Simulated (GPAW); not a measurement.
# Near-edge structure at the F K edge of KF (Carobbiite, Fm-3m), part 2 of 2

What does one-electron theory with a core hole give for the F K edge of KF (Carobbiite, Fm-3m)?

GPAW 26.7.0; X-ray absorption from dipole matrix elements to empty bands, plane-wave PAW PBE.

So far. Step 5 (Spectrum with FCH, F atom 2): The hole costs E(hole) − E(ground) = 688.74 eV, and the lowest empty level of the hole cell on the spectrum's mesh lies at 5.68 eV, which puts the zero at 694.43 eV. One term is added: -9.97 eV, since the hole is spin-paired here and a spin-polarised one costs that much less in the free atom (computed apart). The photon energy is then 684.46 eV. The functional and the charged cell's background leave an error of a few eV in such absolute values.

## 8. Spectrum with FCH, F atom 2

A smaller cell brings the holes closer; here they are 3.8 Å apart.

Changed against the first core-hole run: supercell atoms from 12 to 6; the field's mesh follows (4×3×4 to 5×5×5).

xas.py

```python
import numpy as np
from ase import Atoms
from ase.parallel import parprint, paropen
from gpaw import GPAW, PW, FermiDirac, Mixer, MixerDif, setup_paths
from gpaw.test import gen
setup_paths.insert(0, '.')
gen('F', name='fch1s', xcname='PBE', corehole=(1, 0, 1), write_xml=True)
from gpaw.mpi import world
world.barrier()

atoms = Atoms('K3F3',
    cell=[[0, -2.67185, -2.67185],
     [0, -2.67185, 2.67185],
     [-8.01555, 0, 2.67185]],
    scaled_positions=[[0, 0, 0],
     [0.66666667, 0.33333333, 0.33333333],
     [0.33333333, 0.66666667, 0.66666667],
     [0.83333333, 0.16666667, 0.66666667],
     [0.5, 0.5, 0],
     [0.16666667, 0.83333333, 0.33333333]],
    pbc=True)
atoms.calc = calc = GPAW(legacy_gpaw=True, mode=PW(500), xc='PBE', setups={3: 'fch1s'},
    kpts={'size': (5, 5, 5), 'gamma': True}, occupations=FermiDirac(0.02),
    charge=0, mixer=Mixer(0.1, 5, 50), maxiter=150,
    convergence={'density': 0.0001}, txt='scf.txt')
energy = atoms.get_potential_energy() + calc.get_reference_energy()
ef = calc.get_fermi_level()
out = dict(energy=energy, fermi=ef, forces=atoms.get_forces().tolist())
parprint(f'all-electron energy {energy:.4f} eV, Fermi level {ef:.4f} eV')
ev = np.array([[calc.get_eigenvalues(k, s) for k in range(len(calc.get_ibz_k_points()))] for s in range(calc.get_number_of_spins())])
out['homo'], out['lumo'], out['counts'] = ev[ev < ef].max(), ev[ev > ef].min(), sorted(set((ev < ef).sum((0, 2)).tolist()))
out['filled'] = (ev[:, 0] < ef).sum(1).tolist()

from ase.units import Ha
from gpaw.xas import dipole_matrix_elements
nb = int(calc.get_number_of_electrons() / 2) + 71
top, nb = nb, nb + 8 + nb // 12
nscf = calc.fixed_density(kpts={'size': (6, 6, 6), 'gamma': True}, nbands=nb,
    convergence={'bands': top, 'eigenstates': 1e-5}, maxiter=60, txt='nscf.txt')
cell = atoms.cell.array
ops = [cell.T @ U.T @ np.linalg.inv(cell.T) for U in nscf.wfs.kd.symmetry.op_scc]
filled = [24]  # bands filled in the ground state, by spin
E = np.arange(-6, 34, 0.1)
fwhm = np.interp(E, [4, 25], [0.9, 3.5])
Y, X, zero, highest = 0, 0, 1e9, 1e9
for spin in range(nscf.get_number_of_spins()):
    wfs = nscf.wfs
    A = dipole_matrix_elements(wfs.setups[3])
    eps = np.zeros((wfs.kd.nibzkpts, nb))
    d = np.zeros((3, A.shape[1], wfs.kd.nibzkpts, nb), complex)
    for kpt in wfs.kpt_u:
        if kpt.s == spin and 3 in kpt.P_ani:
            eps[kpt.k] = kpt.eps_n * Ha
            d[:, :, kpt.k] = (kpt.weight * wfs.nspins / 2) ** 0.5 * np.inner(A, kpt.P_ani[3])
    world.sum(eps)
    world.sum(d)
    T = np.einsum('amkn,bmkn->abkn', d, d.conj()).real
    T = sum(np.einsum('ai,ijkn,bj->abkn', R, T, R) for R in ops) / len(ops)
    empty = np.ones_like(eps, bool) & (np.arange(nb) >= filled[spin])
    zero, highest = min(zero, eps[empty].min()), min(highest, eps[:, top - 1].min())
    lines = [(eps, T, empty)] if spin == 0 else lines + [(eps, T, empty)]
for eps, T, empty in lines:
    f = np.einsum('aakn->akn', T).reshape(3, -1)
    x = eps.ravel() - zero
    w = np.interp(x, E, fwhm) / 2.35482
    g = np.exp(-0.5 * ((E[:, None] - x) / w) ** 2) / (w * (2 * np.pi) ** 0.5)
    Y = Y + (f * empty.ravel()) @ g.T
    X = X + (f * ~empty.ravel()) @ g.T
out.update(E=E.round(2).tolist(), xas=Y.tolist(), xes=X.tolist(), zero=zero, valid=highest - zero, nk=len(eps), nb=nb)
for i in range(0, len(E), 10):
    parprint(f'{E[i]:7.2f}', *(f'{v:10.3e}' for v in Y[:, i]))
import json
with paropen('out.json', 'w') as f:
    json.dump(out, f)
```

On the command line:

```bash
> OMP_NUM_THREADS=1 mpirun -n 4 gpaw python xas.py
```

Run time: 2.3 min. Hardware: 4 MPI ranks of Arm Neoverse V2, shared host; peak memory 0.4 GiB; 9.1 min of CPU time.

These settings depart from the first run's and aren't meant as converged.

The scaled spectrum changes by 43 % r.m.s. The highest intensity below 16 eV goes from 2.8 eV (3.18) to 3.2 eV (1.94).

| E (eV) | first run | this run |
| --- | --- | --- |
| -2.0 | 0.00 | 0.00 |
| -0.5 | 0.00 | 0.00 |
| 1.0 | 0.08 | 0.35 |
| 2.5 | 2.78 | 1.13 |
| 4.0 | 0.66 | 1.32 |
| 5.5 | 1.55 | 0.72 |
| 7.0 | 1.19 | 0.78 |
| 8.5 | 0.55 | 1.16 |
| 10.0 | 0.57 | 0.77 |
| 11.5 | 0.76 | 0.76 |
| 13.0 | 0.48 | 0.58 |
| 14.5 | 0.55 | 0.64 |
| 16.0 | 1.13 | 1.01 |
| 17.5 | 1.83 | 1.58 |
| 19.0 | 1.69 | 1.66 |
| 20.5 | 0.84 | 1.12 |
| 22.0 | 0.53 | 0.74 |
| 23.5 | 0.58 | 0.64 |
| 25.0 | 0.82 | 0.72 |
| 26.5 | 0.96 | 0.87 |
| 28.0 | 0.90 | 0.97 |
| 29.5 | 0.73 | 0.95 |

## 9. Spectrum with FCH, F atom 2

This attempt departs from the first core-hole run: mixing parameter to 0.9 and limit of SCF steps to 100.

Changes to xas.py since step 8:

```diff
@@ -10,16 +10,22 @@
 
-atoms = Atoms('K3F3',
-    cell=[[0, -2.67185, -2.67185],
-     [0, -2.67185, 2.67185],
-     [-8.01555, 0, 2.67185]],
+atoms = Atoms('K6F6',
+    cell=[[2.67185, 5.3437, 2.67185],
+     [2.67185, -5.3437, 2.67185],
+     [2.67185, -2.67185, -5.3437]],
     scaled_positions=[[0, 0, 0],
-     [0.66666667, 0.33333333, 0.33333333],
-     [0.33333333, 0.66666667, 0.66666667],
-     [0.83333333, 0.16666667, 0.66666667],
+     [0.66666667, 0, 0.33333333],
      [0.5, 0.5, 0],
-     [0.16666667, 0.83333333, 0.33333333]],
+     [0.33333333, 0, 0.66666667],
+     [0.16666667, 0.5, 0.33333333],
+     [0.83333333, 0.5, 0.66666667],
+     [0.75, 0.25, 0],
+     [0.41666667, 0.25, 0.33333333],
+     [0.25, 0.75, 0],
+     [0.08333333, 0.25, 0.66666667],
+     [0.91666667, 0.75, 0.33333333],
+     [0.58333333, 0.75, 0.66666667]],
     pbc=True)
-atoms.calc = calc = GPAW(legacy_gpaw=True, mode=PW(500), xc='PBE', setups={3: 'fch1s'},
-    kpts={'size': (5, 5, 5), 'gamma': True}, occupations=FermiDirac(0.02),
-    charge=0, mixer=Mixer(0.1, 5, 50), maxiter=150,
+atoms.calc = calc = GPAW(legacy_gpaw=True, mode=PW(500), xc='PBE', setups={6: 'fch1s'},
+    kpts={'size': (4, 3, 4), 'gamma': True}, occupations=FermiDirac(0.02),
+    charge=0, mixer=Mixer(0.9, 5, 50), maxiter=100,
     convergence={'density': 0.0001}, txt='scf.txt')
@@ -35,5 +41,5 @@
 from gpaw.xas import dipole_matrix_elements
-nb = int(calc.get_number_of_electrons() / 2) + 71
+nb = int(calc.get_number_of_electrons() / 2) + 139
 top, nb = nb, nb + 8 + nb // 12
-nscf = calc.fixed_density(kpts={'size': (6, 6, 6), 'gamma': True}, nbands=nb,
+nscf = calc.fixed_density(kpts={'size': (3, 3, 3), 'gamma': True}, nbands=nb,
     convergence={'bands': top, 'eigenstates': 1e-5}, maxiter=60, txt='nscf.txt')
@@ -41,3 +47,3 @@
 ops = [cell.T @ U.T @ np.linalg.inv(cell.T) for U in nscf.wfs.kd.symmetry.op_scc]
-filled = [24]  # bands filled in the ground state, by spin
+filled = [48]  # bands filled in the ground state, by spin
 E = np.arange(-6, 34, 0.1)
@@ -47,3 +53,3 @@
     wfs = nscf.wfs
-    A = dipole_matrix_elements(wfs.setups[3])
+    A = dipole_matrix_elements(wfs.setups[6])
     eps = np.zeros((wfs.kd.nibzkpts, nb))
@@ -51,5 +57,5 @@
     for kpt in wfs.kpt_u:
-        if kpt.s == spin and 3 in kpt.P_ani:
+        if kpt.s == spin and 6 in kpt.P_ani:
             eps[kpt.k] = kpt.eps_n * Ha
-            d[:, :, kpt.k] = (kpt.weight * wfs.nspins / 2) ** 0.5 * np.inner(A, kpt.P_ani[3])
+            d[:, :, kpt.k] = (kpt.weight * wfs.nspins / 2) ** 0.5 * np.inner(A, kpt.P_ani[6])
     world.sum(eps)
```

Elapsed: 1.9 min, on 4 MPI ranks; peak memory 0.37 GiB.

The risk here was that the mixing parameter is far too large, yet the run reaches the same energy as before to within 5 meV: the setting changed the path, not the result.

This run also has another mesh (3×3×3 against 4×4×4), so the 2 % r.m.s. difference can't be laid on the changed setting alone. The highest intensity below 16 eV goes from 2.8 eV (3.18) to 2.7 eV (3.13).

## 10. With and without the hole

Both curves are counted from their own zero, so only the shift of weight within the empty states shows.

| E (eV) | no hole | FCH |
| --- | --- | --- |
| -2.0 | 0.00 | 0.00 |
| -1.0 | 0.00 | 0.00 |
| 0.0 | 0.01 | 0.01 |
| 1.0 | 0.11 | 0.08 |
| 2.0 | 0.49 | 1.04 |
| 3.0 | 2.25 | 2.80 |
| 4.0 | 1.18 | 0.66 |
| 5.0 | 1.01 | 0.94 |
| 6.0 | 1.71 | 1.50 |
| 7.0 | 1.78 | 1.19 |
| 8.0 | 1.10 | 0.64 |
| 9.0 | 0.84 | 0.54 |
| 10.0 | 0.68 | 0.57 |
| 11.0 | 0.83 | 0.71 |
| 12.0 | 0.83 | 0.72 |
| 13.0 | 0.53 | 0.48 |
| 14.0 | 0.39 | 0.43 |
| 15.0 | 0.52 | 0.73 |
| 16.0 | 0.69 | 1.13 |
| 17.0 | 0.98 | 1.61 |
| 18.0 | 1.49 | 1.94 |
| 19.0 | 1.79 | 1.69 |
| 20.0 | 1.59 | 1.09 |
| 21.0 | 1.15 | 0.67 |
| 22.0 | 0.76 | 0.53 |
| 23.0 | 0.58 | 0.54 |
| 24.0 | 0.59 | 0.66 |
| 25.0 | 0.70 | 0.82 |
| 26.0 | 0.83 | 0.94 |
| 27.0 | 0.93 | 0.96 |
| 28.0 | 0.95 | 0.90 |
| 29.0 | 0.86 | 0.79 |
| 30.0 | 0.74 | 0.68 |

With each curve scaled to its own mean, the area from −2 to 6 eV with the hole is 6.3 against 5.9, and the centre of weight from −1 to 20 eV moves by +0.4 eV (first and strongest maxima below 20 eV: 3.1 eV (2.27), 6.9 eV (1.78) and 19.1 eV (1.80) without the hole, 2.8 eV (3.18), 5.7 eV (1.61) and 18.1 eV (1.95) with it); the shape changes all the same, by 36 % r.m.s.

## 11. Summary of results

```
absorber and edge                               : F K, atom 2 of the ground-state input (counted from 1)
surroundings                                    : 6 K at 2.67 Å (octahedral, site symmetry m-3m)
highest intensity below 16 eV                   : 2.8 eV above the zero, height 3.18
photon energy of the zero, with the added terms : 684.5 eV (raw 694.4 eV; uncertain by a few eV)
```

**Reading.** The F K edge of atom 2, with 6 K at 2.67 Å (octahedral, site symmetry m-3m), has its highest intensity of the first 16 eV at 2.8 eV above the zero, near 687 eV in photon energy (uncertain by a few eV), 3.2 times the mean level of the first 20 eV (Gaussian full width 0.9 eV up to 4 eV, rising linearly to 3.5 eV at 25 eV). With each curve scaled to its own mean, the area from −2 to 6 eV with the hole is 6.3 against 5.9, and the centre of weight from −1 to 20 eV moves by +0.4 eV (first and strongest maxima below 20 eV: 3.1 eV (2.27), 6.9 eV (1.78) and 19.1 eV (1.80) without the hole, 2.8 eV (3.18), 5.7 eV (1.61) and 18.1 eV (1.95) with it); the shape changes all the same, by 36 % r.m.s. The neutral-cell energy with a spin-polarised hole lies +0.5 eV from the charged-cell zero, a gap made of the charged-cell error and of where the added electron settles. A cell with holes 3.8 Å apart changes the curve by 43 % r.m.s. (39 % after the best shift). The mesh is coarse (0.29 Å⁻¹ between points), so small maxima may be mesh ripples. Lifetime broadening is put in by hand, and intensities beyond about 20 eV depend on it and on the partial waves; weight that the partial waves miss at high energy is lost. The structure is a published determination, not relaxed.

[Logs are printed without paths, hosts, clocks, repeated set-up lines and the standing remarks that a program may print on its own settings, such as how far it seeks lower states.]

[Hosts, paths, dates, database ids (printed as entryN), source tags and the programs' standing remarks are cut or masked in the printed files.]

[Lists of maxima count a maximum above −3 eV only where it reaches 4 % of the highest in the window and stands out from its surroundings by 2 % of it (1.5 % where it reaches 55 %); shoulders and weaker maxima are passed over, and of the rest the first, up to two pre-edge ones and the few strongest are named.]
